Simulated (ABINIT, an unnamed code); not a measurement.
# MoSe2 (P6_3/mmc): changed settings of a GW run in ABINIT

Aim: change inputs of a GW run on MoSe2 (P6_3/mmc) and see what moves.

Method: PBE and many-body steps on it, plane waves, in ABINIT 10.8.3.

The database entry behind the starting cell has ideal inner coordinates that were not refined, so it need not match the best structure at ambient conditions.

### Step 1. The starting structure

Symmetry: P6_3/mmc, No. 194, hexagonal system. The conventional cell has a = 3.288 Å, b = 3.288 Å, c = 12.900 Å, α = 90.00°, β = 90.00°, γ = 120.00°. Nearest to Mo lie 6 Se at 2.49 Å. Nearest to Se lie 3 Mo at 2.49 Å. Farther neighbours and most contacts between anions are not listed.

The cell and positions come from the Crystallography Open Database and are kept as given unless a step says otherwise.

### Step 2. Screening, 6×6×1 mesh, 209 bands, screening to 141.5 eV

This step: ABINIT 10.8.3; RPA screening on PBE, plane waves, norm-conserving pseudopotentials.

The RPA dielectric matrix is built and inverted for each q.

File run.abi:

```
acell 3*1.0 Angstrom
rprim 
  3.287999999975 0.000000000006 0.000000000000
  -1.643999999993 2.847491527619 0.000000000000
  0.000000000000 0.000000000000 12.900000000000
ntypat 2
znucl 42 34
natom 6
typat 1 1 2 2 2 2
xred 
  0.333333333333 0.666666666667 0.250000000000
  0.666666666667 0.333333333333 0.750000000000
  0.333333333333 0.666666666667 0.625000000000
  0.666666666667 0.333333333333 0.125000000000
  0.333333333333 0.666666666667 0.875000000000
  0.666666666667 0.333333333333 0.375000000000
pp_dirpath "pseudos"
pseudos "Mo.upf, Se.upf"
ecut 48
ngkpt 6 6 1
nshiftk 1
shiftk 0 0 0
kptopt 1
chksymbreak 0
istwfk *1
occopt 1
irdwfk 1
optdriver 3
nband 209
ecuteps 5.2
inclvkb 2
awtr 1
symchi 1
indata_prefix "in"
outdata_prefix "out"
tmpdata_prefix "tmp"
```

On the command line:

```console
> OMP_NUM_THREADS=1 mpirun -n 16 abinit run.abi > log
```

The log of the run:

```text
.Version 10.8.3 of ABINIT. v10.8.2 released Aug 2026.

 Symmetries : space group P6_3/m m c (#194); Bravais hP (primitive hexag.)
[... echo of the input left out ...]
== DATASET  1 ==================================================================
-   mpi_nproc: 16, omp_nthreads: 1 (-1 if OMP is not activated)

--- !DatasetInfo
iteration_state: {dtset: 1, }
dimensions: {natom: 6, nkpt: 7, mband: 209, nsppol: 1, nspinor: 1, nspden: 1, mpw: 12975, }
cutoff_energies: {ecut:  48.0, pawecutdg:  -1.0, }
electrons: {nelect:   1.24000000E+02, charge:   0.00000000E+00, occopt:   1.00000000E+00, tsmear:   1.00000000E-02, }

 SCREENING: Calculation of the susceptibility and dielectric matrices

 Based on a program developped by R.W. Godby, V. Olevano, G. Onida, and L. Reining.
 Incorporated in ABINIT by V. Olevano, G.-M. Rignanese, and M. Torrent.
.Using double precision arithmetic ; gwpc =  8

[... cell and pseudopotentials left out ...]
--------------------------------------------------------------------------------

 ==== K-mesh for the wavefunctions ====
 Number of points in the irreducible wedge :     7
[... list of points left out ...]
 Together with 24 symmetry operations and time-reversal symmetry
 yields    36 points in the full Brillouin Zone.

 ==== Q-mesh for the screening function ====
 Number of points in the irreducible wedge :     7
[... list of points left out ...]
 Together with 24 symmetry operations and time-reversal symmetry
 yields    36 points in the full Brillouin Zone.

 setmesh: FFT mesh size selected  =    24x   24x  108
          total number of points  =        62208

 vcoul_init : cutoff-mode = AUXILIARY_FUNCTION
 q-points for optical limit:   1
     1)      0.000010    0.000020    0.000030

- screening: taking advantage of time-reversal symmetry
- Maximum band index for partially occupied states nbvw = 62
- Remaining bands to be divided among processors   nbcw = 147
- Number of bands treated by each node ~9

 Number of electrons calculated from density =  124.0000; Expected =  124.0000
 average of density, n =  0.152139
 r_s =    1.1620
 omega_plasma =   37.6250 [eV]

 calculating chi0 at frequencies [eV] :
  1    0.000000E+00    0.000000E+00
  2    0.000000E+00    3.762497E+01

--------------------------------------------------------------------------------
  q-point number  1        q = ( 0.000000, 0.000000, 0.000000) [r.l.u.]
--------------------------------------------------------------------------------
[... chi0 elements left out ...]
 For q-point:  0.000010 0.000020 0.000030
  dielectric constant =  15.7555
  dielectric constant without local fields =  17.5575

  Average fulfillment of the sum rule on Im[epsilon] for q-point    1 :     41.76  [%]
[... wings left out ...]
  q-point number  2        q = ( 0.166667, 0.000000, 0.000000) [r.l.u.]
--------------------------------------------------------------------------------
[... chi0 elements left out ...]
  Average fulfillment of the sum rule on Im[epsilon] for q-point    2 :     42.97  [%]

 [... 5 further q-points ...]
```

Elapsed: 3.6 min, on 16 MPI ranks of Intel Xeon 6975P-C (Granite Rapids), shared host; peak memory 12 GiB; 58 min of CPU time.

Numbers from this step:

* ε∞ with local fields, on this mesh, along the program's q direction: 15.76
* the same without local fields: 17.56
* plasma frequency: 37.62 eV
* plane waves in the screening matrix: 463

Local fields lower ε∞ by 10 %. On a Γ-centred mesh this coarse the value itself is usually too large, while a short band sum pulls it down.

### Step 3. Base

The self-energy is evaluated for the states that the input lists, and the levels follow from it, in one-shot runs by the linearised quasiparticle equation.

This step: G0W0 on PBE, plane waves, norm-conserving pseudopotentials.

Changes to run.abi since step 2:

```diff
@@ -27,8 +27,17 @@
 irdwfk 1
-optdriver 3
+optdriver 4
 nband 209
+gwcalctyp 0
+ecutsigx 48
+symsigma 1
+nkptgw 2
+kptgw 
+  0.0000000000 0.0000000000 0.0000000000
+  0.3333333333 0.3333333333 0.0000000000
+bdgw 
+  61 64
+  61 64
 ecuteps 5.2
-inclvkb 2
-awtr 1
-symchi 1
+irdscr 1
+ppmodel 1
 indata_prefix "in"
```

The log of the run:

```text
.Version 10.8.3 of ABINIT. v10.8.2 released Aug 2026.

 Symmetries : space group P6_3/m m c (#194); Bravais hP (primitive hexag.)
[... echo of the input left out ...]
== DATASET  1 ==================================================================
-   mpi_nproc: 16, omp_nthreads: 1 (-1 if OMP is not activated)

--- !DatasetInfo
iteration_state: {dtset: 1, }
dimensions: {natom: 6, nkpt: 7, mband: 209, nsppol: 1, nspinor: 1, nspden: 1, mpw: 12975, }
cutoff_energies: {ecut:  48.0, pawecutdg:  -1.0, }
electrons: {nelect:   1.24000000E+02, charge:   0.00000000E+00, occopt:   1.00000000E+00, tsmear:   1.00000000E-02, }

 SIGMA: Calculation of the GW corrections

 Based on a program developped by R.W. Godby, V. Olevano, G. Onida, and L. Reining.
 Incorporated in ABINIT by V. Olevano, G.-M. Rignanese, and M. Torrent.
.Using double precision arithmetic ; gwpc =  8

[... cell and pseudopotentials left out ...]
--------------------------------------------------------------------------------

 ==== K-mesh for the wavefunctions ====
 Number of points in the irreducible wedge :     7
[... list of points left out ...]
 Together with 24 symmetry operations and time-reversal symmetry
 yields    36 points in the full Brillouin Zone.

 ==== Q-mesh for screening function ====
 Number of points in the irreducible wedge :     7
[... list of points left out ...]
 Together with 24 symmetry operations and time-reversal symmetry
 yields    36 points in the full Brillouin Zone.

 vcoul_init : cutoff-mode = AUXILIARY_FUNCTION
 q-points for optical limit:   1
     1)      0.000010    0.000020    0.000030
 setmesh: FFT mesh size selected  =    36x   36x  160
          total number of points  =       207360

 Number of electrons calculated from density =  124.0000; Expected =  124.0000
 average of density, n =  0.152139
 r_s =    1.1620
 omega_plasma =   37.6250 [eV]

 === KS Band Gaps ===
  >>>> For spin  1
   Minimum direct gap =   1.3759 [eV], located at k-point      :   0.3333  0.3333  0.0000
   Fundamental gap    =   0.8933 [eV], Top of valence bands at :   0.0000  0.0000  0.0000
                                       Bottom of conduction at :   0.3333  0.3333  0.0000
 SIGMA fundamental parameters:
 PLASMON POLE MODEL  1
 number of plane-waves for SigmaX                12965
 number of plane-waves for SigmaC and W            463
 number of plane-waves for wavefunctions         12965
 number of bands                                   209
 number of independent spin polarizations            1
 number of spinorial components                      1
 number of k-points in IBZ                           7
 number of q-points in IBZ                           7
 number of symmetry operations                      24
 number of k-points in BZ                           36
 number of q-points in BZ                           36
 number of frequencies for dSigma/dE                 9
 frequency step for dSigma/dE [eV]                0.25
 number of omega for Sigma on real axis              0
 max omega for Sigma on real axis  [eV]           0.00
 zcut for avoiding poles [eV]                     0.10

 EPSILON^-1 parameters (SCR file):
 dimension of the eps^-1 matrix on file            463
 dimension of the eps^-1 matrix used               463
 number of plane-waves for wavefunctions         12965
 number of bands                                   209
 number of q-points in IBZ                           7
 number of frequencies                               2
 number of real frequencies                          1
 number of imag frequencies                          1

 matrix elements of self-energy operator (all in [eV])

 Perturbative Calculation

--- !SelfEnergy_ee
iteration_state: {dtset: 1, }
kpoint     : [   0.000,    0.000,    0.000, ]
spin       : 1
KS_gap     :    2.414
QP_gap     :    2.800
Delta_QP_KS:    0.386
data: !SigmaeeData |
     Band     E0 <VxcDFT>   SigX SigC(E0)      Z dSigC/dE  Sig(E)    E-E0       E
       61   8.363 -14.862 -17.033   1.961   0.802  -0.247 -15.030  -0.169   8.195
       62   9.239 -16.961 -17.537   0.917   0.788  -0.270 -16.693   0.268   9.507
       63  11.653 -16.441 -12.097  -3.523   0.796  -0.256 -15.787   0.654  12.307
       64  11.653 -16.441 -12.097  -3.523   0.796  -0.256 -15.787   0.654  12.307

--- !SelfEnergy_ee
iteration_state: {dtset: 1, }
kpoint     : [   0.333,    0.333,    0.000, ]
spin       : 1
KS_gap     :    1.376
QP_gap     :    1.819
Delta_QP_KS:    0.443
data: !SigmaeeData |
     Band     E0 <VxcDFT>   SigX SigC(E0)      Z dSigC/dE  Sig(E)    E-E0       E
       61   8.583 -16.246 -16.767   0.837   0.787  -0.270 -15.997   0.249   8.832
       62   8.756 -16.754 -17.196   0.823   0.786  -0.272 -16.455   0.299   9.055
       63  10.132 -17.558 -13.413  -3.198   0.783  -0.276 -16.816   0.742  10.874
       64  10.132 -17.558 -13.413  -3.198   0.783  -0.276 -16.816   0.742  10.874

== END DATASET(S) ==============================================================
================================================================================

 -outvars: echo values of variables after computation  --------
           etotal      0.0000000000E+00
            nband         209
             nkpt           7
          spgroup         194
 [... the other variables as echoed above ...]

 Calculation completed.
```

Run time: 24 s. Hardware: 16 MPI ranks; peak memory 5.8 GiB; 6.2 min of CPU time.

This step gave:

```yaml
g0w0_gap_on_the_points_computed: 1.367 eV
starting_gap_on_the_mesh: 0.8933 eV
k_of_the_valence_top: 0, 0, 0
k_of_the_conduction_bottom: 0.3333, 0.3333, 0
z_at_the_valence_top: 0.788
z_at_the_conduction_bottom: 0.783
least_direct_g0w0_gap_on_the_computed_points: 1.819 eV
```

The gap on the mesh goes from 0.89 eV to 1.37 eV, a correction of +0.47 eV.

(Continued in part 2 of 2.)

[Paths, hosts, dates, memory and timing lines, banners, echoed tables and standing remarks are left out of the program output.]

[Logs are printed without paths, hosts, clocks, repeated set-up lines and the standing remarks that a program may print on its own settings, such as how far it seeks lower states.]

[Runs of the session that timed out or met a known fault of the program may be left out.]

[Hosts, paths, dates, database ids (printed as entryN), source tags and the programs' standing remarks are cut or masked in the printed files.]

[G0W0 gaps are taken among the corrected bands and points alone; a level outside them can change the order at an edge.]

[Where the unnamed code stands beside ABINIT at settings called matched, ABINIT's density can come from a denser mesh and the files from another edition; pairs whose starting gaps differed by over 0.03 eV were left out, so agreement reads better than it is.]
